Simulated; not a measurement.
# Muon sites in CaCl2

Wanted: stable muon positions in CaCl2, their energies and their couplings to electrons and nuclei. The muon is a hydrogen atom in the runs.

Main program and level: unnamed code; DFT, PBE, plane-wave PAW, PAW set soft_2, spin-polarised where the cell is neutral, scalar-relativistic.

### 1. Starting point

The cell holds 25 atoms: 8 Ca, 16 Cl and 1 H. Its edges and angles: a = 7.625 Å, b = 10.283 Å, c = 11.578 Å, α = 90.0°, β = 90.0°, γ = 90.0°. It derives from CaCl2. Nearest the centre at fractional (0.221, 0.364, 0.822): H25 at 0.00 Å, Cl13 at 3.21 Å, Cl23 at 3.27 Å, Cl17 at 3.39 Å, Cl24 at 3.45 Å, Cl9 at 3.46 Å, Ca7 at 3.49 Å, Cl15 at 3.55 Å. The cell carries charge +1.

### 2. Start at (0.221, 0.364, 0.822), cell charge +1

The muon is put into a void, 3.21 Å from the nearest atom. The cell has one electron fewer, as for a bare positive muon.

The input, input.yaml:

```yaml
crystal:
  lattice:
    - [-7.624542, 0.0, 0.0]
    - [0.0, -10.282864, 0.0]
    - [0.0, 0.0, 11.577878]
  atoms:
    - { symbol: Ca, position: [0.359956, 0.125, 0.6186] }
    - { symbol: Ca, position: [0.359956, 0.625, 0.6186] }
    - { symbol: Ca, position: [0.859956, 0.125, 0.8814] }
    - { symbol: Ca, position: [0.859956, 0.625, 0.8814] }
    - { symbol: Ca, position: [0.640044, 0.375, 0.3814] }
    - { symbol: Ca, position: [0.640044, 0.875, 0.3814] }
    - { symbol: Ca, position: [0.140044, 0.375, 0.1186] }
    - { symbol: Ca, position: [0.140044, 0.875, 0.1186] }
    - { symbol: Cl, position: [0.358634, 0.375, 0.536878] }
    - { symbol: Cl, position: [0.358634, 0.875, 0.536878] }
    - { symbol: Cl, position: [0.641366, 0.125, 0.463122] }
    - { symbol: Cl, position: [0.641366, 0.625, 0.463122] }
    - { symbol: Cl, position: [0.858634, 0.375, 0.963122] }
    - { symbol: Cl, position: [0.858634, 0.875, 0.963122] }
    - { symbol: Cl, position: [0.141366, 0.125, 0.036878] }
    - { symbol: Cl, position: [0.141366, 0.625, 0.036878] }
    - { symbol: Cl, position: [0.52742, 0.125, 0.815475] }
    - { symbol: Cl, position: [0.52742, 0.625, 0.815475] }
    - { symbol: Cl, position: [0.97258, 0.375, 0.315475] }
    - { symbol: Cl, position: [0.97258, 0.875, 0.315475] }
    - { symbol: Cl, position: [0.47258, 0.375, 0.184525] }
    - { symbol: Cl, position: [0.47258, 0.875, 0.184525] }
    - { symbol: Cl, position: [0.02742, 0.125, 0.684525] }
    - { symbol: Cl, position: [0.02742, 0.625, 0.684525] }
    - { symbol: H, position: [0.22071, 0.36375, 0.8218] }
total_charge: 1
kpoints:
  mp_grid: { grid: [2, 1, 1] }
scf:
  lower_state_search: "off"
  occupations: { method: fermi_dirac, width: 0.02 }
hamiltonian:
  xc: pbe
output:
  efg:
    contact_densities: true
    quadrupole_moments_barn: { Ca: -0.0408, Cl: -0.08112 }
  forces: true
# [... lines on directions and stored grids left out ...]
relax:
  f_tol: 0.03
  max_steps: 35
```

The run is started by

```sh
dft run input.yaml --threads 2 --pin off --max-ram 5120MiB --backend cpu --events-out ev --progress --plain --runs-dir out
```

Numbers of over 12 decimals in the logs are rounded to 6 here.

The log of the run:

```text
Engine: dft, aarch64-unknown-linux-gnu
Pseudopotentials: kind: paw
Pseudopotential: Ca, paw, valence charge 10, recommended cutoff 420 eV (normal), Ca.paw
Pseudopotential: Cl, paw, valence charge 7, recommended cutoff 420 eV (normal), Cl.paw
Pseudopotential: H, paw, valence charge 1, recommended cutoff 420 eV (normal), H.paw
Functional definition: PBE
  parameter kappa = 0.804
  parameter beta = 0.066725
  exchange = pbe_x(kappa = kappa, mu = beta*pi^2/3)
  correlation = pbe_c(beta = beta)
Crystal: 25 atoms, lattice volume = 907.730 Å³
Basis set: ecut = 420 eV, 17757 PW (Γ), exchange–correlation on 108×144×160 points (8 copies of the dense FFT grid, shifted against one another)
Bands: 121, of which v1, the nominal top of the filled ones, is band 96 counted from 1 (95 counted from 0)
Symmetry: 1 space group operations
Space group: P1 (ITA 1), of the structure as read, at distance tolerance 9.7e-5 Å
k-points: 2
Non-local potential: Ca, projectors of the file, l = 0: 3, l = 1: 2, l = 2: 2
Non-local potential: Cl, projectors of the file, l = 0: 2, l = 1: 2, l = 2: 2
Non-local potential: H, projectors of the file, l = 0: 2, l = 1: 1
PAW form: soft (Blöchl's): semilocal exchange-correlation on the pseudo side does not see the compensation charge
PAW one-centre angular grid: Ca, 110 points (default); XC on 64 Gauss nodes
PAW one-centre angular grid: Cl, 110 points (default); XC on 64 Gauss nodes
PAW one-centre angular grid: H, 110 points (default); XC on 64 Gauss nodes
Initial density: superposition of atomic densities (neutral atoms scaled as one to the charged cell's electrons: chi_scale 0, normalization atom), corrected by the library's trained network
Initial wavefunctions: pseudopotential atomic-orbital guess
Functional: x = pbe(κ = 0.804, μ = 0.219515), c = pbe(β = 0.066725)
SCF iter   1: F=—  HF=-31877.451904 eV  |F-HF|=—  |Δ(HF+E_count)|=         —  Δρ=1.81e-2  dr2=8.48e0  ethr=1.77e-3  ⟨swp⟩=14.5  Hψ=1671  notcnv=0  defer=1
preconditioner: auto → Resta (q_TF=auto, 2.106 Å⁻¹)  ε∞=3.0  [insulator: Δε(μ)=2.648 eV  Ē_g=9.930 eV  σ=0.020 eV  W_gap=1.00  n_scr=148 (ndim 8)  ℏωp=13.9 eV  f_vac=0.252  D(μ)=0.00/eV (n_scr^D=0)  ε∞_Penn≈3.0]
SCF iter   2: F=—  HF=-31875.066973 eV  |F-HF|=—  |Δ(HF+E_count)|=    2.38e0  Δρ=5.77e-3  dr2=7.80e-1  ethr=1.77e-3  ⟨swp⟩=3.5  Hψ=389  notcnv=0  defer=41
SCF iter   3: F=—  HF=-31874.938824 eV  |F-HF|=—  |Δ(HF+E_count)|=   1.28e-1  Δρ=1.00e-2  dr2=2.69e0  ethr=4.06e-4  ⟨swp⟩=5.5  Hψ=351  notcnv=0  defer=41  recentre
SCF iter   4: F=—  HF=-31875.118428 eV  |F-HF|=—  |Δ(HF+E_count)|=   1.80e-1  Δρ=7.30e-3  dr2=1.55e0  ethr=4.06e-4  ⟨swp⟩=4.0  Hψ=370  notcnv=0  defer=31
[...]
SCF converged after 6 iterations
Free energy (F): -31879.239828 eV
Harris-Foulkes:  -31879.239827 eV  (|F-HF|=1.58e-8)
Internal energy: -31879.239828 eV  (E = F + TS)
E sigma→0 (E₀):  -31879.239828 eV
Fermi energy:    2.018717 eV
[...]
--- Forces (eV/Å), atoms counted from 1 ---
  atom   1  Ca    -0.00201980    -0.00437378     0.00206115
  atom   2  Ca     0.00135332    -0.00311045     0.00291148
  atom   3  Ca    -0.00148910     0.00396780     0.00153724
  atom   4  Ca    -0.00145756    -0.00890710    -0.00564348
  atom   5  Ca    -0.00427865    -0.00320865     0.00149716
  atom   6  Ca    -0.00938663    -0.00095552    -0.00696036
  atom   7  Ca    -0.00186419     0.00667463     0.00312980
  atom   8  Ca     0.00160282    -0.00101708     0.00036761
[...]
atom  22  Cl     0.00040067    -0.00313794     0.00092253
  atom  23  Cl    -0.00635464    -0.02499245     0.00464873
  atom  24  Cl    -0.00435314     0.00939691     0.00377451
  atom  25  H      0.00824674     0.02406819    -0.01041610
  max |Σ_I F_I| component: 1.86e-5 eV/Å
--- PAW observables at the nuclei: V_zz in 10²¹ V/m², potentials from the cell's mean, atoms counted from 1 ---
[...]
atom  24  Cl V_zz =    +9.899006   η = 0.8031   by run symmetry: allowed   C_q = -19.4166 MHz
            electrostatic potential = -1770.129723 V   contact ρ = 24094.191863 e/Å³
  atom  25  H  V_zz =    +0.648847   η = 0.1078   by run symmetry: allowed
            electrostatic potential = -31.713140 V   contact ρ = 2.136144 e/Å³
--- Band table (eV) ---
  k-point 0: bands = [... 92 lower, -0.5786, -0.5182, -0.5065, -0.4440, 4.4724, 5.1154, 5.2405, 5.3024, ... 21 higher]
  k-point 1: bands = [... 92 lower, -0.5822, -0.5534, -0.5264, -0.4585, 4.8545, 5.2064, 5.2780, 5.3601, ... 21 higher]
--- Relaxed structure (21 steps of the walk, 20 accepted, 0 SCFs on fresh bases) ---
  F+E_penalty+E_count = -31879.23982751 eV   max|allowed force component| = 2.499e-2 eV/Å
  atoms:
    - { symbol: Ca, position: [0.390069, 0.116164, 0.622270] }
    - { symbol: Ca, position: [0.377316, 0.625460, 0.619208] }
    - { symbol: Ca, position: [0.847316, 0.134784, 0.905010] }
    - { symbol: Ca, position: [0.866881, 0.621549, 0.888758] }
    - { symbol: Ca, position: [0.645764, 0.370801, 0.385350] }
    - { symbol: Ca, position: [0.631353, 0.873914, 0.367900] }
    - { symbol: Ca, position: [0.126585, 0.381925, 0.142515] }
    - { symbol: Ca, position: [0.150996, 0.875245, 0.110547] }
    - { symbol: Cl, position: [0.405216, 0.368851, 0.563470] }
    - { symbol: Cl, position: [0.338023, 0.874166, 0.536472] }
    - { symbol: Cl, position: [0.659485, 0.114754, 0.466983] }
    - { symbol: Cl, position: [0.634551, 0.628605, 0.455116] }
    - { symbol: Cl, position: [0.834630, 0.382054, 0.984025] }
    - { symbol: Cl, position: [0.951613, 0.880303, 0.901216] }
    - { symbol: Cl, position: [0.106293, 0.132684, 0.067324] }
    - { symbol: Cl, position: [0.141766, 0.621518, 0.044674] }
[...]
- { symbol: Cl, position: [0.462812, 0.362927, 0.196022] }
    - { symbol: Cl, position: [0.486912, 0.887687, 0.163788] }
    - { symbol: Cl, position: [0.043321, 0.219209, 0.707235] }
    - { symbol: Cl, position: [0.049397, 0.528518, 0.700732] }
    - { symbol: H, position: [0.052130, 0.362947, 0.706662] }
```

It took 2.3 min on 2 threads of Arm Neoverse V2, shared host; peak memory 1.4 GiB.

The steps of the relaxation:

| step | energy less that of the first step (eV) | largest force component (eV/Å) |
| --- | --- | --- |
| 1 | 0.0000 | 0.3341 |
| 2 | -0.2859 | 0.4043 |
| 3 | -0.5712 | 0.7095 |
| 4 | -0.9674 | 1.2031 |
| 5 | -1.6140 | 1.9685 |
| 6 | -2.6383 | 2.7106 |
| 7 | -3.6269 | 0.6803 |
| 8 | -3.9654 | 0.2807 |
| 9 | -4.0250 | 0.6760 |
| 10 | -4.0914 | 0.1661 |
| 11 | -4.1550 | 0.1886 |
| 12 | -4.2323 | 0.1521 |
| 13 | -4.2829 | 0.3572 |
| 14 | -4.3052 | 0.1916 |
| 15 | -4.3214 | 0.1435 |
| 16 | -4.3180 | 0.1453 |
| 17 | -4.3399 | 0.0780 |
| 18 | -4.3445 | 0.0366 |
| 19 | -4.3479 | 0.0356 |
| 20 | -4.3501 | 0.0259 |
| 21 | -4.3510 | 0.0250 |

Relaxation step 16 was tried and not accepted.

The atoms that moved most (Å):

| atom | dx | dy | dz | length |
| --- | --- | --- | --- | --- |
| H25 | 1.285 | 0.008 | -1.333 | 1.852 |
| Cl24 | -0.168 | 0.992 | 0.188 | 1.024 |
| Cl23 | -0.121 | -0.969 | 0.263 | 1.011 |
| Cl14 | -0.709 | -0.055 | -0.717 | 1.010 |
| Cl9 | -0.355 | 0.063 | 0.308 | 0.474 |
| Cl15 | 0.267 | -0.079 | 0.353 | 0.449 |
| Cl19 | -0.096 | -0.087 | 0.375 | 0.396 |
| Cl18 | -0.132 | -0.331 | -0.034 | 0.358 |

Final coordinates:

```cif
data_structure
_symmetry_space_group_name_H-M 'P 1'
_symmetry_Int_Tables_number 1
_cell_length_a 7.6245
_cell_length_b 10.2829
_cell_length_c 11.5779
_cell_angle_alpha 90.000
_cell_angle_beta 90.000
_cell_angle_gamma 90.000
_cell_volume 907.73
loop_
_atom_site_label
_atom_site_type_symbol
_atom_site_fract_x
_atom_site_fract_y
_atom_site_fract_z
_atom_site_occupancy
Ca1 Ca 0.39007 0.11616 0.62227 1
Ca2 Ca 0.37732 0.62546 0.61921 1
Ca3 Ca 0.84732 0.13478 0.90501 1
Ca4 Ca 0.86688 0.62155 0.88876 1
Ca5 Ca 0.64576 0.37080 0.38535 1
Ca6 Ca 0.63135 0.87391 0.36790 1
Ca7 Ca 0.12659 0.38192 0.14251 1
Ca8 Ca 0.15100 0.87524 0.11055 1
Cl9 Cl 0.40522 0.36885 0.56347 1
Cl10 Cl 0.33802 0.87417 0.53647 1
Cl11 Cl 0.65949 0.11475 0.46698 1
Cl12 Cl 0.63455 0.62860 0.45512 1
Cl13 Cl 0.83463 0.38205 0.98403 1
Cl14 Cl 0.95161 0.88030 0.90122 1
Cl15 Cl 0.10629 0.13268 0.06732 1
Cl16 Cl 0.14177 0.62152 0.04467 1
Cl17 Cl 0.52683 0.09925 0.82692 1
Cl18 Cl 0.54478 0.65723 0.81253 1
Cl19 Cl 0.98514 0.38345 0.34784 1
Cl20 Cl 0.96153 0.85976 0.29924 1
Cl21 Cl 0.46281 0.36293 0.19602 1
Cl22 Cl 0.48691 0.88769 0.16379 1
Cl23 Cl 0.04332 0.21921 0.70724 1
Cl24 Cl 0.04940 0.52852 0.70073 1
H25 H 0.05213 0.36295 0.70666 1
```

Nearest to the muon at the end: Cl 1.48 Å, Cl 1.70 Å, Cl 3.16 Å, Cl 3.62 Å, Ca 3.64 Å, Ca 3.68 Å. The second moment of the nuclear dipoles gives a zero-field width Δ of 0.134 μs⁻¹.

### 3. Start at (0.221, 0.364, 0.822), neutral cell

The muon is put into a void, 3.21 Å from the nearest atom. The cell keeps the electron, as for muonium.

Edit input.yaml of step 2 so:

```diff
@@ -30,4 +30,5 @@
     - { symbol: Cl, position: [0.02742, 0.625, 0.684525] }
-    - { symbol: H, position: [0.22071, 0.36375, 0.8218] }
-total_charge: 1
+    - { symbol: H, position: [0.22071, 0.36375, 0.8218], spin: 0.8 }
+magnetization:
+  spin_polarized: true
 kpoints:
```

The log of the run:

```text
[...]
Crystal: 25 atoms, lattice volume = 907.730 Å³
Basis set: ecut = 420 eV, 17757 PW (Γ), exchange–correlation on 108×144×160 points (8 copies of the dense FFT grid, shifted against one another)
Bands: 122, of which v1, the nominal top of the filled ones, is band 97 counted from 1 (96 counted from 0)
Symmetry: 1 space group operations
[...]
k-points: 2
[...]
Starting moments: Σ|m| = 0.8 μB on 1 of 25 sites
[...]
SCF iter   1: F=—  HF=-31892.123386 eV  |F-HF|=—  |Δ(HF+E_count)|=         —  Δρ=2.65e-2 (↑2.59e-2 ↓2.65e-2)  dr2=5.04e1  dr2_m=2.13e-2  M=1.000 μB ∫|m|=1.253 μB  β_m=1.00  ethr=3.10e-3  ⟨swp⟩=14.0  Hψ=3206  notcnv=0  defer=2
[...]
spin=Collinear: Resta preconditioning applied to the charge; magnetization (m = ρ↑ − ρ↓) channel mixes plain (no charge-response kernel on spin).
[...]
- { symbol: Ca, position: [0.870444, 0.624008, 0.877468] }
    - { symbol: Ca, position: [0.627191, 0.375088, 0.377360] }
    - { symbol: Ca, position: [0.626989, 0.875044, 0.376766] }
    - { symbol: Ca, position: [0.126428, 0.374949, 0.121034] }
    - { symbol: Ca, position: [0.127187, 0.874767, 0.120709] }
    - { symbol: Cl, position: [0.362695, 0.374722, 0.544060] }
    - { symbol: Cl, position: [0.362420, 0.874744, 0.543266] }
    - { symbol: Cl, position: [0.634784, 0.124869, 0.454366] }
    - { symbol: Cl, position: [0.634674, 0.625291, 0.454442] }
    - { symbol: Cl, position: [0.856387, 0.374682, 0.957869] }
    - { symbol: Cl, position: [0.863936, 0.874715, 0.953716] }
    - { symbol: Cl, position: [0.134848, 0.125142, 0.043744] }
    - { symbol: Cl, position: [0.134920, 0.624575, 0.043373] }
[...]
- { symbol: Cl, position: [0.461222, 0.375009, 0.180860] }
    - { symbol: Cl, position: [0.462383, 0.874791, 0.179621] }
    - { symbol: Cl, position: [0.035182, 0.125693, 0.680097] }
    - { symbol: Cl, position: [0.035022, 0.623263, 0.680255] }
    - { symbol: H, position: [0.256072, 0.368756, 0.841617] }
[key lines of the parts left out:]
SCF converged after 7 iterations
Magnetization: 1.0000 μB (97.0000 up, 96.0000 down)
Free energy (F): -31875.972949 eV
Fermi energy:    1.674466 eV
```

Run time: 99 s. Hardware: 2 threads; peak memory 1.6 GiB; 3.2 min of CPU time.

Step by step:

| step | energy less that of the first step (eV) | largest force component (eV/Å) |
| --- | --- | --- |
| 1 | 0.0000 | 0.0590 |
| 2 | -0.0249 | 0.0276 |
| 3 | -0.0302 | 0.0182 |
| 4 | -0.0329 | 0.0179 |
| 5 | -0.0359 | 0.0186 |

The atoms that moved most (Å):

| atom | dx | dy | dz | length |
| --- | --- | --- | --- | --- |
| H25 | -0.270 | -0.051 | 0.229 | 0.358 |
| Cl14 | -0.040 | 0.003 | -0.109 | 0.116 |
| Cl11 | 0.050 | 0.001 | -0.101 | 0.113 |
| Ca6 | 0.100 | 0.000 | -0.054 | 0.113 |
| Cl12 | 0.051 | -0.003 | -0.100 | 0.113 |
| Ca5 | 0.098 | -0.001 | -0.047 | 0.109 |
| Ca7 | 0.104 | 0.001 | 0.028 | 0.108 |
| Ca8 | 0.098 | 0.002 | 0.024 | 0.101 |

The relaxed structure:

```xyz
25
Lattice="-7.6245 0.0000 0.0000 0.0000 -10.2829 0.0000 0.0000 0.0000 11.5779" Properties=species:S:1:pos:R:3 pbc="T T T"
Ca   -2.8247   -1.2819    7.1899
Ca   -2.8227   -6.4255    7.1895
Ca   -6.6410   -1.2901   10.1592
Ca   -6.6367   -6.4166   10.1592
Ca   -4.7820   -3.8570    4.3690
Ca   -4.7805   -8.9980    4.3622
Ca   -0.9640   -3.8555    1.4013
Ca   -0.9697   -8.9951    1.3976
Cl   -2.7654   -3.8532    6.2991
Cl   -2.7633   -8.9949    6.2899
Cl   -4.8399   -1.2840    5.2606
Cl   -4.8391   -6.4298    5.2615
Cl   -6.5296   -3.8528   11.0901
Cl   -6.5871   -8.9946   11.0420
Cl   -1.0282   -1.2868    0.5065
Cl   -1.0287   -6.4224    0.5022
Cl   -4.0877   -1.2521    9.4677
Cl   -4.0836   -6.4471    9.4683
Cl   -7.3370   -3.8572    3.6875
Cl   -7.3365   -8.9955    3.6784
Cl   -3.5166   -3.8562    2.0940
Cl   -3.5255   -8.9954    2.0796
Cl   -0.2682   -1.2925    7.8741
Cl   -0.2670   -6.4089    7.8759
H    -1.9524   -3.7919    9.7441
```

Nearest to the muon at the end: Cl 3.33 Å, Cl 3.33 Å, Ca 3.38 Å, Cl 3.42 Å, Cl 3.54 Å, Cl 3.55 Å. The cell keeps 1.00 μB; muon coupling A_iso 4599 MHz.

### 4. Start at (0.167, 0.362, 0.553), cell charge +1

The muon is put 1.48 Å from its nearest atom, a rough guess at a bonding site. The cell has one electron fewer, as for a bare positive muon.

Edit input.yaml of step 3 so:

```diff
@@ -30,5 +30,4 @@
     - { symbol: Cl, position: [0.02742, 0.625, 0.684525] }
-    - { symbol: H, position: [0.22071, 0.36375, 0.8218], spin: 0.8 }
-magnetization:
-  spin_polarized: true
+    - { symbol: H, position: [0.1667, 0.36246, 0.55349] }
+total_charge: 1
 kpoints:
@@ -45,3 +44,2 @@
   forces: true
-# [... lines on directions and stored grids left out ...]
 relax:
```

The log of the run:

```text
[...]
Crystal: 25 atoms, lattice volume = 907.730 Å³
Basis set: ecut = 420 eV, 17757 PW (Γ), exchange–correlation on 108×144×160 points (8 copies of the dense FFT grid, shifted against one another)
Bands: 121, of which v1, the nominal top of the filled ones, is band 96 counted from 1 (95 counted from 0)
Symmetry: 1 space group operations
[...]
k-points: 2
[...]
SCF iter   1: F=—  HF=-31878.018615 eV  |F-HF|=—  |Δ(HF+E_count)|=         —  Δρ=7.37e-3  dr2=1.21e0  ethr=1.77e-3  ⟨swp⟩=12.5  Hψ=1514  notcnv=0  defer=13
[...]
SCF iter   6: F=-31877.510302 eV  HF=-31877.510299 eV  |F-HF|=2.88e-6  |Δ(HF+E_count)|=   9.99e-5  Δρ=2.50e-5  dr2=1.02e-5  ethr=1.17e-8  ⟨swp⟩=3.0  Hψ=826  notcnv=0
SCF 1 converged in 6 iterations: F = -31877.510302 eV  dr2 = 1.02e-5
[...]
- { symbol: Ca, position: [0.873143, 0.124778, 0.886173] }
    - { symbol: Ca, position: [0.873015, 0.624084, 0.886350] }
    - { symbol: Ca, position: [0.567429, 0.374761, 0.380743] }
    - { symbol: Ca, position: [0.635392, 0.874723, 0.407289] }
    - { symbol: Ca, position: [0.305031, 0.374479, -0.014762] }
    - { symbol: Ca, position: [0.123045, 0.874420, 0.133440] }
    - { symbol: Cl, position: [0.291017, 0.374577, 0.545565] }
    - { symbol: Cl, position: [0.464389, 0.874603, 0.625991] }
    - { symbol: Cl, position: [0.599939, 0.135924, 0.468411] }
    - { symbol: Cl, position: [0.600060, 0.613546, 0.468519] }
    - { symbol: Cl, position: [1.000139, 0.374439, 0.855744] }
    - { symbol: Cl, position: [0.846373, 0.874480, 0.970647] }
    - { symbol: Cl, position: [0.131341, 0.135341, 0.051774] }
    - { symbol: Cl, position: [0.131086, 0.613433, 0.051992] }
[...]
- { symbol: Cl, position: [0.536426, 0.374552, 0.156798] }
    - { symbol: Cl, position: [0.445523, 0.874459, 0.218648] }
    - { symbol: Cl, position: [0.025839, 0.069959, 0.688464] }
    - { symbol: Cl, position: [0.025858, 0.679211, 0.688777] }
    - { symbol: H, position: [0.034563, 0.374013, 0.430867] }
[key lines of the parts left out:]
SCF converged after 3 iterations
Free energy (F): -31879.485365 eV
Fermi energy:    2.068959 eV
```

It took 2.7 min on 2 threads; peak memory 1.3 GiB; 5.3 min of CPU time.

The steps of the relaxation (22 of 34):

| step | energy less that of the first step (eV) | largest force component (eV/Å) |
| --- | --- | --- |
| 1 | 0.0000 | 3.1039 |
| 3 | -1.1180 | 0.6976 |
| 4 | -1.1829 | 0.0870 |
| 6 | -1.2516 | 0.4176 |
| 7 | -1.3103 | 0.2824 |
| 9 | -1.4542 | 0.1660 |
| 10 | -1.4967 | 0.1219 |
| 12 | -1.5368 | 0.2404 |
| 14 | -1.5913 | 0.1224 |
| 15 | -1.5969 | 0.2964 |
| 17 | -1.6067 | 0.0851 |
| 18 | -1.6086 | 0.0507 |
| 20 | -1.6157 | 0.0706 |
| 21 | -1.6293 | 0.0945 |
| 23 | -1.7138 | 0.1938 |
| 25 | -1.8539 | 0.1751 |
| 26 | -1.9176 | 0.1036 |
| 28 | -1.9613 | 0.1613 |
| 29 | -1.9658 | 0.4297 |
| 31 | -1.9720 | 0.1478 |
| 32 | -1.9739 | 0.1733 |
| 34 | -1.9751 | 0.0159 |

Relaxation step 16 was tried and not accepted.

The atoms that moved most (Å):

| atom | dx | dy | dz | length |
| --- | --- | --- | --- | --- |
| Ca7 | -1.258 | 0.005 | -1.544 | 1.992 |
| H25 | 1.007 | -0.119 | -1.420 | 1.745 |
| Cl13 | -1.079 | 0.006 | -1.243 | 1.646 |
| Cl10 | -0.806 | 0.004 | 1.032 | 1.309 |
| Cl18 | 0.058 | 0.733 | 0.350 | 0.815 |
| Cl17 | 0.058 | -0.723 | 0.350 | 0.806 |
| Cl21 | -0.487 | 0.005 | -0.321 | 0.583 |
| Cl23 | 0.012 | 0.566 | 0.046 | 0.568 |

Nearest to the muon at the end: Cl 1.31 Å, Cl 2.36 Å, Ca 3.61 Å, Cl 4.14 Å, Cl 4.15 Å, Cl 4.32 Å. The second moment of the nuclear dipoles gives a zero-field width Δ of 0.161 μs⁻¹.

(Part 1 of 2 ends here.)

[Logs are printed without paths, hosts, clocks, repeated set-up lines and the standing remarks that a program may print on its own settings, such as how far it seeks lower states.]

[Hosts, paths, dates, database ids (printed as entryN), source tags and the programs' standing remarks are cut or masked in the printed files.]
